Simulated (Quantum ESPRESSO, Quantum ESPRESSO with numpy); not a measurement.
# BeS: deformation potentials from strained cells, part 2 of 2

What does a small strain do to the gap and valleys of BeS? The cell was relaxed beforehand at this level; its volume lies 3.3 % under that of the starting entry.

Quantum ESPRESSO 7.5; DFT LDA, scalar-relativistic, plane waves, PseudoDojo norm-conserving pseudopotentials.

So far. Step 10 (Ground state of the strained cell: along z, -1 %): The run ends at a pressure of 1.08 GPa.

The database entry behind the starting cell differs from later determinations by our own check (0.1 to 0.3 % short, probably kX units), so it need not match the best structure at ambient conditions.

## (14) Ground state of the strained cell: shear along [111], -1 %

The cell differs from the one that the last finished run ended in (a 3.425 → 3.358 Å, b 3.425 → 3.358 Å, c 3.425 → 3.358 Å, α 58.7 → 61.3°, β 58.7 → 61.3°, γ 58.7 → 61.3°).

The input, relax.in:

```
&control
   calculation = 'relax'
   prefix = 'x'
   outdir = './tmp'
   pseudo_dir = './pseudo'
   tprnfor = .true.
   tstress = .true.
   forc_conv_thr = 1.5d-04
   etot_conv_thr = 1.0d-06
   nstep = 40
/
&system
   ibrav = 0
   nat = 2
   ntyp = 2
   ecutwfc = 88.0
   occupations = 'fixed'
   nbnd = 7
/
&electrons
   conv_thr = 1.0d-10
   mixing_beta = 0.7
   electron_maxstep = 100
/
&ions
/
ATOMIC_SPECIES
 Be      9.0122  Be.upf
 S      32.0600  S.upf
CELL_PARAMETERS angstrom
    -0.047957499    2.373896202    2.373896202
     2.373896202   -0.047957499    2.373896202
     2.373896202    2.373896202   -0.047957499
ATOMIC_POSITIONS crystal
 Be     0.000000000   0.000000000   0.000000000
 S      0.250000000   0.250000000   0.250000000
K_POINTS automatic
 6 6 6 0 0 0
```

Command:

```
$ OMP_NUM_THREADS=1 mpirun -n 4 pw.x -nk 4 -in relax.in > relax.out
```

Wall time 9.5 s (4 MPI ranks of Arm Neoverse V2, shared host); peak memory 0.26 GiB.

The relaxation ends 1.1 meV an atom lower, with a largest force of 4.2e-4 eV/Å.

## (15) Strained cell: shear along [111], -1 %

The input, bands.in:

```
&control
  verbosity = 'high'
   calculation = 'bands'
   prefix = 'x'
   outdir = './tmp'
   pseudo_dir = './pseudo'
/
&system
  nbnd = 13
   ibrav = 0
   nat = 2
   ntyp = 2
   ecutwfc = 88.0
   occupations = 'fixed'
/
&electrons
  diago_full_acc = .true.
  diago_thr_init = 1.0d-9
   conv_thr = 1.0d-10
   mixing_beta = 0.7
   electron_maxstep = 100
/
ATOMIC_SPECIES
 Be      9.0122  Be.upf
 S      32.0600  S.upf
CELL_PARAMETERS angstrom
    -0.047957499    2.373896202    2.373896202
     2.373896202   -0.047957499    2.373896202
     2.373896202    2.373896202   -0.047957499
ATOMIC_POSITIONS crystal
 Be    -0.001276356  -0.001276356  -0.001276356
 S      0.251276356   0.251276356   0.251276356
K_POINTS crystal
 4
   0.000000000  0.500000000  0.500000000 1
   0.500000000  0.000000000  0.500000000 1
   0.500000000  0.500000000  0.000000000 1
   0.000000000  0.000000000  0.000000000 1
```

Command:

```
$ OMP_NUM_THREADS=1 mpirun -n 4 pw.x -nk 4 -in bands.in > bands.out
```

The job ended after 1.3 s (4 MPI ranks; peak memory 0.26 GiB; 4.5 s of CPU time).

From the highest filled level of the list; bands 1 to 5 are filled. Levels at the listed points:

| k1 | k2 | k3 | band 3 (eV) | band 4 (eV) | band 5 (eV) | band 6 (eV) | band 7 (eV) | band 8 (eV) |
| --- | --- | --- | --- | --- | --- | --- | --- | --- |
| 0 | 0.5 | 0.5 | -5.37 | -3.085 | -2.805 | 2.655 | 4.619 | 12.55 |
| 0.5 | 0 | 0.5 | -5.37 | -3.085 | -2.805 | 2.655 | 4.619 | 12.55 |
| 0.5 | 0.5 | 0 | -5.37 | -3.085 | -2.805 | 2.655 | 4.619 | 12.55 |
| 0 | 0 | 0 | -0.2376 | -0.2376 | 0 | 5.221 | 5.221 | 5.375 |

## (16) Deformation potentials

Levels of different cells share no zero. Differences between bands need none; single edges are taken against the potential at the nuclei and a deep semicore band.

This step: DFT LDA, scalar-relativistic, plane waves, PseudoDojo norm-conserving pseudopotentials (Quantum ESPRESSO with numpy post-processing).

Numbers from this step:

| Item | Value |
| --- | --- |
| bulk modulus | 102.6 GPa |
| conduction volume potential | 4.977 eV, from the deepest semicore band |
| valence volume potential | 2.715 eV, from the deepest semicore band |
| C11 | 168.9 GPa |
| C12 | 69.1 GPa |
| C44 | 87.2 GPa |
| shear deformation potential b | -1.845 eV (Bir-Pikus, valence band at Γ) |
| shear deformation potential d | -4.732 eV (Bir-Pikus, valence band at Γ) |
| Ξu of the X valleys | 8.149 eV, Herring-Vogt Xi_u of that conduction valley |
| effective acoustic potentials | 7.42, 6.89 eV, electrons and holes, as the scattering model takes them: the volume part, with a shear part where a uniaxial potential or b and d were obtained; below cubic symmetry the r.m.s. over the strain directions that were run, each counted once |
| volume deformation potential of the gap | 2.263 eV, dE_gap/dlnV |
| pressure coefficient of the gap | -22.1 meV/GPa |

Central differences at +-0.01; hydro per unit volume strain; trig: xy = yz = xz; mean over a degenerate set; potential at the nuclei: smooth potential under a Gaussian of 0.2 Å, mean over atoms; neither reference gives absolute potentials. Deformation, by row:

| strain | band | point | kx (Å⁻¹) | ky (Å⁻¹) | kz (Å⁻¹) | dE/d(strain), from the electrostatic potential at the nuclei (eV) | the same from the deepest semicore band (eV) | lowest branch less the mean (eV) | highest branch less the mean (eV) |
| --- | --- | --- | --- | --- | --- | --- | --- | --- | --- |
| hydro | conduction | X | -1.31 | 0 | 0 | 3.209 | 4.977 | - | - |
| hydro | valence | Γ | 0 | 0 | 0 | 0.946 | 2.715 | 0 | 0 |
| zz | conduction | X | -1.31 | 0 | 0 | 0.491 | 2.257 | - | - |
| zz | conduction | X | 0 | 0 | -1.31 | 8.64 | 10.41 | - | - |
| zz | valence | Γ | 0 | 0 | 0 | 0.947 | 2.714 | -3.69 | 1.845 |
| trig | conduction | X | -1.31 | 0 | 0 | 0.047 | 0.038 | - | - |
| trig | valence | Γ | 0 | 0 | 0 | -0.001 | -0.01 | -16.39 | 8.197 |

One per cent more volume, by uniform scaling, moves the gap of 2.83 eV by +23 meV.

## (17) Summary of results

* bulk modulus: 102.6 GPa
* conduction volume potential: 4.977 eV, from the deepest semicore band
* valence volume potential: 2.715 eV, from the deepest semicore band
* C11: 168.9 GPa
* C12: 69.1 GPa
* C44: 87.2 GPa
* shear deformation potential b: -1.845 eV (Bir-Pikus, valence band at Γ)
* shear deformation potential d: -4.732 eV (Bir-Pikus, valence band at Γ)
* Ξu of the X valleys: 8.149 eV, Herring-Vogt Xi_u of that conduction valley
* effective acoustic potentials: 7.42, 6.89 eV, electrons and holes, as the scattering model takes them: the volume part, with a shear part where a uniaxial potential or b and d were obtained; below cubic symmetry the r.m.s. over the strain directions that were run, each counted once
* volume deformation potential of the gap: 2.263 eV, dE_gap/dlnV
* pressure coefficient of the gap: -22.1 meV/GPa

What this shows: The gap changes by 2.26 eV per unit of uniform volume strain, and by -22 meV per GPa of hydrostatic pressure. Uniform shrinking of the cell narrows the gap. A stretch along a cube axis splits the equivalent conduction valleys, which repopulates them and changes the conductivity mass. Differences between bands need no reference. Shifts of a single edge depend on the reference, and neither one used here is absolute. Without spin–orbit coupling the valence top is threefold; the coupling would split off one band and change the heavy-hole masses.

[Launcher and loader lines and one remark on files are left out of these logs.]

[Logs are printed without paths, hosts, clocks, repeated set-up lines and the standing remarks that a program may print on its own settings, such as how far it seeks lower states.]

[Hosts, paths, dates, database ids (printed as entryN), source tags and the programs' standing remarks are cut or masked in the printed files.]
